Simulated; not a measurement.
# WO3 (P4/ncc): the host for defect calculations, part 2 of 2

Before any defect goes in: WO3 (P4/ncc) at rest, and how it screens a charge.

Plane-wave PAW DFT, PBEsol; relaxation of the host's cell and atoms (the session's first sound run).

So far: Starting point; Host cell relaxation. The relaxed cell has a = 5.248, c = 7.871 Å (conventional setting).

## (3) Dielectric tensors of the host

This step: plane-wave PAW DFPT, PBEsol; dielectric tensors, Born charges and zone-centre modes of the host.

eps/input.yaml

```yaml
crystal:
  lattice:
    - [5.2483805351, 0.0, 0.0]
    - [0.0, 5.2483805351, 0.0]
    - [0.0, 0.0, 7.8710042418]
  atoms:
    - { symbol: W, position: [0.0, 0.5, 0.216987051] }
    - { symbol: W, position: [0.0, 0.5, 0.716987051] }
    - { symbol: W, position: [0.5, 0.0, 0.283012949] }
    - { symbol: W, position: [0.5, 0.0, 0.783012949] }
    - { symbol: O, position: [0.2900289663, 0.2900289663, 0.75] }
    - { symbol: O, position: [0.7900289663, 0.7900289663, 0.25] }
    - { symbol: O, position: [0.2900289663, 0.7099710337, 0.25] }
    - { symbol: O, position: [0.2099710337, 0.2099710337, 0.25] }
    - { symbol: O, position: [0.7900289663, 0.2099710337, 0.75] }
    - { symbol: O, position: [0.7099710337, 0.7099710337, 0.75] }
    - { symbol: O, position: [0.2099710337, 0.7900289663, 0.75] }
    - { symbol: O, position: [0.7099710337, 0.2900289663, 0.25] }
    - { symbol: O, position: [0.0, 0.5, 0.9940939777] }
    - { symbol: O, position: [0.5, 0.0, 0.5059060223] }
    - { symbol: O, position: [0.0, 0.5, 0.4940939777] }
    - { symbol: O, position: [0.5, 0.0, 0.0059060223] }
basis:
  ecutwfc: 420
hamiltonian:
  xc: pbesol
kpoints:
  mp_grid: { grid: [5, 5, 3] }
scf:
  occupations: { method: fixed }
  max_iter: 100
phonons:
  method: dfpt
  dielectric: true
  rigid_motions: translations
```

On the command line:

```console
> dft run input.yaml --threads 4 --pin off --max-ram 6594MiB --backend cpu --events-out ev --progress --plain --runs-dir out
```

Numbers of over 12 decimals in the logs are rounded to 6 here.

Output:

```text
[...]
Crystal: 16 atoms, lattice volume = 216.811 Å³
Basis set: ecut = 420 eV, 4219 PW (Γ), exchange–correlation on 72×72×108 points (8 copies of the dense FFT grid, shifted against one another)
Bands: 80, of which v1, the nominal top of the filled ones, is band 64 counted from 1 (63 counted from 0)
Symmetry: 16 space group operations
k-points: 38 of 75 (irreducible under 1 space group operation, time reversal used)
[...]
SCF iter   1: F=—  HF=-47761.019409 eV  |F-HF|=—  |Δ(HF+E_count)|=         —  Δρ=1.78e-2  dr2=6.02e-1  ethr=1.77e-3  ⟨swp⟩=4.9  Hψ=10398  notcnv=0  defer=506
[...]
SCF iter  11: F=-47760.892047 eV  HF=-47760.892047 eV  |F-HF|=4.37e-11  |Δ(HF+E_count)|=  7.79e-10  Δρ=1.09e-7  dr2=2.30e-11  ethr=1.00e-12  ⟨swp⟩=14.9  Hψ=19171  notcnv=0
SCF 1 converged in 11 iterations: F = -47760.892047 eV  dr2 = 2.30e-11
[...]
NSCF: frozen V_eff on 7 k-points
DFPT response loops at Γ: preconditioner auto → none (the input reference at scf.mixing.eps_inf says where Resta's filter doesn't serve); β = 0.50; Broyden in place of MSR1
── the response to a field inside a basis, on 10×10×8 k-points: an SCF that follows is theirs, and a resumed run solves both again ──
Bands: 65, of which v1, the nominal top of the filled ones, is band 64 counted from 1 (63 counted from 0)
k-points: 60 of 800
[...]
Eigensolver: Dense (60 Hₖ)
SCF iter   1: F=—  HF=-47760.346599 eV  |F-HF|=—  |Δ(HF+E_count)|=         —  Δρ=5.34e-4  dr2=3.33e-4  ethr=1.00e-1
[...]
SCF iter   6: F=-47760.346576 eV  HF=-47760.346576 eV  |F-HF|=7.71e-8  |Δ(HF+E_count)|=   5.02e-8  Δρ=5.23e-6  dr2=8.92e-8  ethr=2.42e-10
SCF 1 converged in 6 iterations: F = -47760.346576 eV  dr2 = 8.92e-8
[...]
WARN: field response: ε∞ stands inside a basis, on 10×10×8 points; [...]
SCF converged after 11 iterations
Free energy (F): -47760.892047 eV
[...]
Internal energy: -47760.892047 eV  (E = F + TS)
E sigma→0 (E₀):  -47760.892047 eV
Fermi energy:    5.993797 eV
[...]
--- Band table (eV; the first three rows and the last of 38) ---
[...]
[... further k-points left out ...]
--- Phonons (Γ-DFPT): 6 representative perturbations + reference, on 38 of 75 k-points (Σ response iterations 28) ---
  k mesh reduced under 1 symmetry operation, with k and −k counted as one. Each operation leaves every solved perturbation unchanged. A smaller set is not considered because the run solves the response to a homogeneous field
  ASR residual: 1.151e-4 → 0.000e0 eV/Å²; symmetrization residual: 2.801e-5 eV/Å²
  ASR residual per site (eV/Å²): 7.96e-5 7.96e-5 7.96e-5 7.96e-5 8.79e-5 8.79e-5 8.79e-5 8.79e-5 8.79e-5 8.79e-5 8.79e-5 8.79e-5 1.15e-4 1.15e-4 1.15e-4 1.15e-4
  Γ frequencies (cm⁻¹): -137.71 -137.71 -107.91 -107.91 0.00 0.00 0.00 46.16 46.16 93.13 93.13 121.92 162.21 173.01 186.75 236.74 236.74 245.71 246.07 248.87 253.42 253.42 291.44 291.44 311.75 311.75 325.37 341.56 341.56 343.06 368.01 368.01 412.36 412.36 [...]
  ε∞ (high-frequency dielectric tensor):
        7.805936     0.000000     0.000000
        0.000000     7.805936     0.000000
        0.000000     0.000000     4.937534
  softest optical mode at Γ: -137.71 cm⁻¹; the repairs (sum rule, projections) moved no ω² at Γ by more than (5.00 cm⁻¹)²
  Born effective charges Z* (e; rows j = field, columns β = displacement):
    site 0:
        11.39488   -1.45247   -0.00000
         1.45247   11.39488    0.00000
         0.00000    0.00000    7.05706
    site 1:
        11.39488    1.45247   -0.00000
        -1.45247   11.39488    0.00000
        -0.00000    0.00000    7.05706
    site 2:
        11.39488    1.45247   -0.00000
        -1.45247   11.39488    0.00000
         0.00000    0.00000    7.05706
    site 3:
        11.39488   -1.45247   -0.00000
         1.45247   11.39488    0.00000
         0.00000    0.00000    7.05706
    site 4:
        -5.09539    3.38617   -0.86447
         3.38617   -5.09539    0.86447
        -0.28605    0.28605   -0.99057
    site 5:
        -5.09539    3.38617    0.86447
         3.38617   -5.09539   -0.86447
         0.28605   -0.28605   -0.99057
    site 6:
        -5.09539   -3.38617   -0.86447
        -3.38617   -5.09539   -0.86447
        -0.28605   -0.28605   -0.99057
    site 7:
        -5.09539    3.38617   -0.86447
         3.38617   -5.09539    0.86447
        -0.28605    0.28605   -0.99057
    site 8:
        -5.09539   -3.38617    0.86447
        -3.38617   -5.09539    0.86447
         0.28605    0.28605   -0.99057
    site 9:
        -5.09539    3.38617    0.86447
         3.38617   -5.09539   -0.86447
         0.28605   -0.28605   -0.99057
    site 10:
        -5.09539   -3.38617   -0.86447
        -3.38617   -5.09539   -0.86447
        -0.28605   -0.28605   -0.99057
    site 11:
        -5.09539   -3.38617    0.86447
        -3.38617   -5.09539    0.86447
         0.28605    0.28605   -0.99057
    site 12:
        -1.20409    0.05605   -0.00000
        -0.05605   -1.20409    0.00000
        -0.00000    0.00000   -5.07591
    site 13:
        -1.20409   -0.05605   -0.00000
         0.05605   -1.20409    0.00000
         0.00000    0.00000   -5.07591
    site 14:
        -1.20409   -0.05605   -0.00000
         0.05605   -1.20409    0.00000
        -0.00000    0.00000   -5.07591
    site 15:
        -1.20409    0.05605   -0.00000
        -0.05605   -1.20409    0.00000
         0.00000    0.00000   -5.07591
  Z* charge neutrality: 1.859e-2 e pre-enforcement
  solved inside a basis spanned on kpoints, on 10×10×8 k-points, taken by the longest dipole's decay: ε∞ is read to err by 5.9e-2, Z* by 8.9e-2 e (field_mesh: kpoints solves on kpoints); Z* is corrected for what the basis lacks
  optical modes at Γ without the LO–TO term, one row a degenerate level:
      ω (cm⁻¹)  modes    IR ((D/Å)²/amu)
       -137.71      2           552.4816
       -107.91      2             0.0000
         46.16      2             0.0000
         93.13      2             0.0000
        121.92      1             0.0000
        162.21      1             0.0000
        173.01      1             0.0000
        186.75      1             0.0000
        236.74      2            15.0318
        245.71      1             0.0000
        246.07      1             0.0000
        248.87      1             0.0000
        253.42      2             0.0000
        291.44      2             0.0216
        311.75      2            31.7301
        325.37      1            31.4818
        341.56      2            16.0316
        343.06      1             0.0000
        368.01      2             0.0000
        412.36      2             0.0000
        451.68      1             0.0000
        454.78      1             0.0000
        565.86      2             0.0000
        569.75      1             0.0000
        584.54      2           414.7554
        596.08      1             0.0000
        790.19      1             0.0000
        792.32      1           154.9974
        845.91      1             0.0000
       1012.22      1             0.0000
       1019.93      1             0.3410
       1058.39      1             0.0000
  optical modes at Γ + LO–TO along q̂ = [1.0000, 0.0000, 0.0000]:
      ω (cm⁻¹)  modes    IR ((D/Å)²/amu)
       -137.71      1           276.2408
       -107.91      2             0.0000
         46.16      2             0.0000
         93.13      2             0.0000
        121.92      1             0.0000
        162.21      1             0.0000
        173.01      1             0.0000
        186.75      1             0.0000
        228.24      1             1.1488
        236.74      1             7.5159
        245.71      1             0.0000
        246.07      1             0.0000
        248.87      1             0.0000
        253.42      2             0.0000
        288.51      1             4.7644
        291.44      1             0.0108
        291.52      1             0.1180
        311.75      1            15.8650
        325.37      1            31.4818
        334.33      1             1.4557
        341.56      1             8.0158
        343.06      1             0.0000
        368.01      2             0.0000
        406.38      1            28.2575
        412.36      2             0.0000
        451.68      1             0.0000
        454.78      1             0.0000
        565.86      2             0.0000
        569.75      1             0.0000
        584.54      1           207.3777
        596.08      1             0.0000
        790.19      1             0.0000
        792.32      1           154.9974
        845.91      1             0.0000
        910.70      1           479.2817
       1012.22      1             0.0000
       1019.93      1             0.3410
       1058.39      1             0.0000
  optical modes at Γ + LO–TO along q̂ = [0.0000, 1.0000, 0.0000]:
      ω (cm⁻¹)  modes    IR ((D/Å)²/amu)
       -137.71      1           276.2408
       -107.91      2             0.0000
         46.16      2             0.0000
         93.13      2             0.0000
        121.92      1             0.0000
        162.21      1             0.0000
        173.01      1             0.0000
        186.75      1             0.0000
        228.24      1             1.1488
        236.74      1             7.5159
        245.71      1             0.0000
        246.07      1             0.0000
        248.87      1             0.0000
        253.42      2             0.0000
        288.51      1             4.7644
        291.44      1             0.0108
        291.52      1             0.1180
        311.75      1            15.8650
        325.37      1            31.4818
        334.33      1             1.4557
        341.56      1             8.0158
        343.06      1             0.0000
        368.01      2             0.0000
        406.38      1            28.2575
        412.36      2             0.0000
        451.68      1             0.0000
        454.78      1             0.0000
        565.86      2             0.0000
        569.75      1             0.0000
        584.54      1           207.3777
        596.08      1             0.0000
        790.19      1             0.0000
        792.32      1           154.9974
        845.91      1             0.0000
        910.70      1           479.2817
       1012.22      1             0.0000
       1019.93      1             0.3410
       1058.39      1             0.0000
  optical modes at Γ + LO–TO along q̂ = [0.0000, 0.0000, 1.0000]:
      ω (cm⁻¹)  modes    IR ((D/Å)²/amu)
       -137.71      2           552.4816
       -107.91      2             0.0000
         46.16      2             0.0000
         93.13      2             0.0000
        121.92      1             0.0000
        162.21      1             0.0000
        173.01      1             0.0000
        186.75      1             0.0000
        236.74      2            15.0318
        245.71      1             0.0000
        246.07      1             0.0000
        248.87      1             0.0000
        253.42      2             0.0000
        291.44      2             0.0216
        311.75      2            31.7301
        341.56      2            16.0316
        343.06      1             0.0000
        368.01      2             0.0000
        379.64      1            11.3650
        412.36      2             0.0000
        451.68      1             0.0000
        454.78      1             0.0000
        565.86      2             0.0000
        569.75      1             0.0000
        584.54      2           414.7554
        596.08      1             0.0000
        790.19      1             0.0000
        845.91      1             0.0000
        978.86      1           166.4077
       1012.22      1             0.0000
       1021.67      1             9.0476
       1058.39      1             0.0000
```

Elapsed: 4.5 min, on 4 threads of Arm Neoverse V2, shared host; peak memory 2.8 GiB; 18 min of CPU time.

## (4) Results

```yaml
primitive_cell_vectors_lengths: 5.248, 5.248, 7.871 Å
```

What this shows: The cell grew by 0.1 % in volume. From the first step to the last the energy fell by 0.014 eV, across changes of basis, and the largest move was 0.05 Å (O10 and 7 other atoms alike). An imaginary zone-centre mode shows that the symmetric cell is unstable. The k-mesh can miss the band edges, so this gap is an upper bound at this level. All at zero temperature.

[Logs are printed without paths, hosts, clocks, repeated set-up lines and the standing remarks that a program may print on its own settings, such as how far it seeks lower states.]

[Hosts, paths, dates, database ids (printed as entryN), source tags and the programs' standing remarks are cut or masked in the printed files.]

[Runs of the host that timed out are not shown.]

[For some hosts the program warned that the k-mesh of the response run may be too coarse for force constants and the static dielectric constant; such warnings are not always shown.]
